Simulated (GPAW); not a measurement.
## Energy-loss spectra of GaN at finite momentum

What would EELS show for GaN at finite q?

Calculated with GPAW 26.7.0; DFT, RPBE, plane-wave PAW (GPAW data sets), scalar-relativistic, RPA, finite momentum transfer.

Report form: the programs' logs are mostly left out.

**1. The structure**

Symmetry: F-43m, No. 216, cubic system. The conventional cell has a = 4.507 Å, b = 4.507 Å, c = 4.507 Å, α = 90.00°, β = 90.00°, γ = 90.00°. Ga has 4 N at 1.95 Å nearest. Nearest to N lie 4 Ga at 1.95 Å. Farther neighbours and most contacts between anions are not listed.

**2. Ground state**

The self-consistent density comes first; it also tells whether there is a gap, which decides the occupations and the need for a Drude term.

This step: DFT, RPBE, plane-wave PAW (GPAW data sets), scalar-relativistic, ground state (GPAW 26.7.0).

File gs.py:

```python
from ase import Atoms
from ase.dft.bandgap import bandgap
from gpaw import GPAW, PW, FermiDirac

atoms = Atoms(['Ga', 'N'],
              cell=[[0.000000000000, 2.253500607500, 2.253500607500],
                    [2.253500607500, 0.000000000000, 2.253500607500],
                    [2.253500607500, 2.253500607500, 0.000000000000]],
              scaled_positions=[[0.000000000000, 0.000000000000, 0.000000000000],
                                [0.250000000000, 0.250000000000, 0.250000000000]],
              pbc=[True, True, True])
atoms.calc = GPAW(mode=PW(400), xc='RPBE', kpts={'size': (9, 9, 9), 'gamma': True},
                  occupations=FermiDirac(0.05), maxiter=150, txt='gs.txt')
print('energy (eV)', atoms.get_potential_energy())
print('Fermi level (eV)', atoms.calc.get_fermi_level())
print('valence electrons', atoms.calc.get_number_of_electrons())
print('gap (eV)', bandgap(atoms.calc, output=None)[0])
print('direct gap (eV)', bandgap(atoms.calc, direct=True, output=None)[0])
atoms.calc.write('gs.gpw')
```

Command:

```bash
> OMP_NUM_THREADS=1 python gs.py
```

Wall time 3.1 s (1 thread of Intel Xeon Platinum 8375C at 2.90GHz (Ice Lake), shared host); peak memory 0.12 GiB.

This step gave:

- energy: -9.406 eV
- Fermi energy: 7.479 eV
- gap on the k-mesh: 1.502 eV
- direct gap on the mesh: 1.502 eV
- electrons: 8

There is a gap, 1.50 eV on this mesh (points off the mesh can give less).

**3. Bands for the response**

The response needs many more empty bands than the density does.

This step: DFT, RPBE, plane-wave PAW (GPAW data sets), scalar-relativistic, bands at fixed density (GPAW 26.7.0).

File nscf.py:

```python
from ase.dft.bandgap import bandgap
from gpaw import GPAW, FermiDirac

calc = GPAW('gs.gpw').fixed_density(kpts={'size': (16, 16, 16), 'gamma': True}, nbands=24, convergence={'bands': 18},
                                    occupations=FermiDirac(0.001), txt='nscf.txt')
print('gap (eV)', bandgap(calc, output=None)[0])
print('direct gap (eV)', bandgap(calc, direct=True, output=None)[0])
print('top band over the Fermi level (eV)', min(calc.get_eigenvalues(kpt=k)[17] for k in range(len(calc.get_ibz_k_points()))) - calc.get_fermi_level())
calc.write('full.gpw', mode='all')
```

Command:

```bash
> OMP_NUM_THREADS=1 python nscf.py
```

Wall time 13 s (1 thread); peak memory 0.16 GiB.

**4. Loss at finite momentum**

At finite momentum transfer the loss function −Im 1/ε shows plasmons and single-particle transitions.

This step: DFT, RPBE, plane-wave PAW (GPAW data sets), scalar-relativistic, RPA, finite momentum transfer (GPAW 26.7.0).

File eels.py:

```python
import numpy as np
from gpaw.response.df import DielectricFunction

df = DielectricFunction('full.gpw', frequencies={'type': 'nonlinear', 'domega0': 0.03, 'omega2': 8},
                        ecut=50,
                        eta=0.1,
                        nbands=18,
                        txt='df.txt')
for i, q_c in enumerate([[0.0625000000, 0.0625000000, 0.0000000000], [0.1250000000, 0.1250000000, 0.0000000000], [0.1875000000, 0.1875000000, 0.0000000000], [0.3750000000, 0.3750000000, 0.0000000000], [0.5000000000, 0.5000000000, 0.0000000000]]):
    df.get_eels_spectrum(xc='RPA', q_c=np.array(q_c), filename=f'eels_{i}.csv')
```

Command:

```bash
> OMP_NUM_THREADS=1 python eels.py
```

Elapsed: 17 s, on 1 thread; peak memory 0.21 GiB.

Read-outs, printed or worked out from the files:

* centre of weight of the strongest loss peak in the window: 21.22 eV

The loss function −Im 1/ε(q,E) has structure finer than the step of the table below, so its rows give means over 1 eV, whole bins alone (the curve runs from 0 to 28.0 eV). Peaks (eV: height): q = 0.17 Å⁻¹ 20.4: 2.93, 21.9: 3.20; q = 0.35 Å⁻¹ 19.7: 2.24, 22.6: 2.76; q = 0.52 Å⁻¹ 19.6: 1.86, 22.4: 2.80; q = 1.05 Å⁻¹ 18.7: 1.30, 22.4: 1.29, 26.4: 1.52; q = 1.39 Å⁻¹ 15.3: 0.627, 22.2: 0.767, 26.9: 1.25.

The momentum lies along (0.00, 0.00, 1.00); shown as far as the bands summed reach, 28 eV. The loss function −Im 1/ε(q,E) by energy loss; means over each step:

| energy loss (eV) | q = 0.17 Å⁻¹ | q = 0.35 Å⁻¹ | q = 0.52 Å⁻¹ | q = 1.05 Å⁻¹ | q = 1.39 Å⁻¹ |
| --- | --- | --- | --- | --- | --- |
| 1 | 0.00141 | 9.7e-4 | 7.1e-4 | 4.0e-4 | 3.0e-4 |
| 2 | 0.0179 | 0.00676 | 0.00202 | 8.6e-4 | 6.5e-4 |
| 3 | 0.0381 | 0.0290 | 0.0156 | 0.00153 | 0.00130 |
| 4 | 0.0491 | 0.0445 | 0.0338 | 0.00490 | 0.00497 |
| 5 | 0.0522 | 0.0515 | 0.0469 | 0.0191 | 0.00997 |
| 6 | 0.0721 | 0.0624 | 0.0534 | 0.0353 | 0.0199 |
| 7 | 0.114 | 0.115 | 0.101 | 0.0740 | 0.0424 |
| 8 | 0.192 | 0.179 | 0.167 | 0.0936 | 0.0630 |
| 9 | 0.185 | 0.187 | 0.173 | 0.121 | 0.0893 |
| 10 | 0.201 | 0.191 | 0.169 | 0.119 | 0.0977 |
| 11 | 0.216 | 0.205 | 0.187 | 0.124 | 0.105 |
| 12 | 0.183 | 0.186 | 0.189 | 0.175 | 0.144 |
| 13 | 0.225 | 0.231 | 0.233 | 0.219 | 0.183 |
| 14 | 0.281 | 0.270 | 0.276 | 0.302 | 0.286 |
| 15 | 0.392 | 0.417 | 0.441 | 0.534 | 0.483 |
| 16 | 0.565 | 0.611 | 0.657 | 0.648 | 0.451 |
| 17 | 0.820 | 0.882 | 0.868 | 0.594 | 0.470 |
| 18 | 1.09 | 1.09 | 1.17 | 0.959 | 0.628 |
| 19 | 1.67 | 1.68 | 1.64 | 1.13 | 0.700 |
| 20 | 2.42 | 2.03 | 1.61 | 0.932 | 0.653 |
| 21 | 2.67 | 2.24 | 1.67 | 0.932 | 0.678 |
| 22 | 2.81 | 2.64 | 2.28 | 1.03 | 0.712 |
| 23 | 1.95 | 2.02 | 2.01 | 1.01 | 0.667 |
| 24 | 1.55 | 1.54 | 1.49 | 0.922 | 0.545 |
| 25 | 1.39 | 1.39 | 1.42 | 1.15 | 0.675 |
| 26 | 1.04 | 1.16 | 1.28 | 1.37 | 0.915 |
| 27 | 0.764 | 0.856 | 1.01 | 1.27 | 1.18 |

**5. What came out**

```json
{
  "centre of weight of the strongest loss peak in the window (loss at finite momentum, q = 0.17 per Å)": "21.2 eV"
}
```

What this shows: At q = 0.17 Å⁻¹ the loss function has distinct maxima near 19.7 eV, 20.5 eV, 21.9 eV and 24.5 eV. Heights and fine structure depend on the k-mesh and the broadening typed. The window ends at 28 eV, and stronger loss can lie above it. Excitons are missing, and the RPBE gap sets the onset of loss too low as a rule. Besides steps told in other documents, this task had 1 run with a known fault of program or setting; those not told in a step above aren't shown.

[Machine, clock and banner lines and Python warnings are left out of the logs.]

[Logs are printed without paths, hosts, clocks, repeated set-up lines and the standing remarks that a program may print on its own settings, such as how far it seeks lower states.]

[Hosts, paths, dates, database ids (printed as entryN), source tags and the programs' standing remarks are cut or masked in the printed files.]
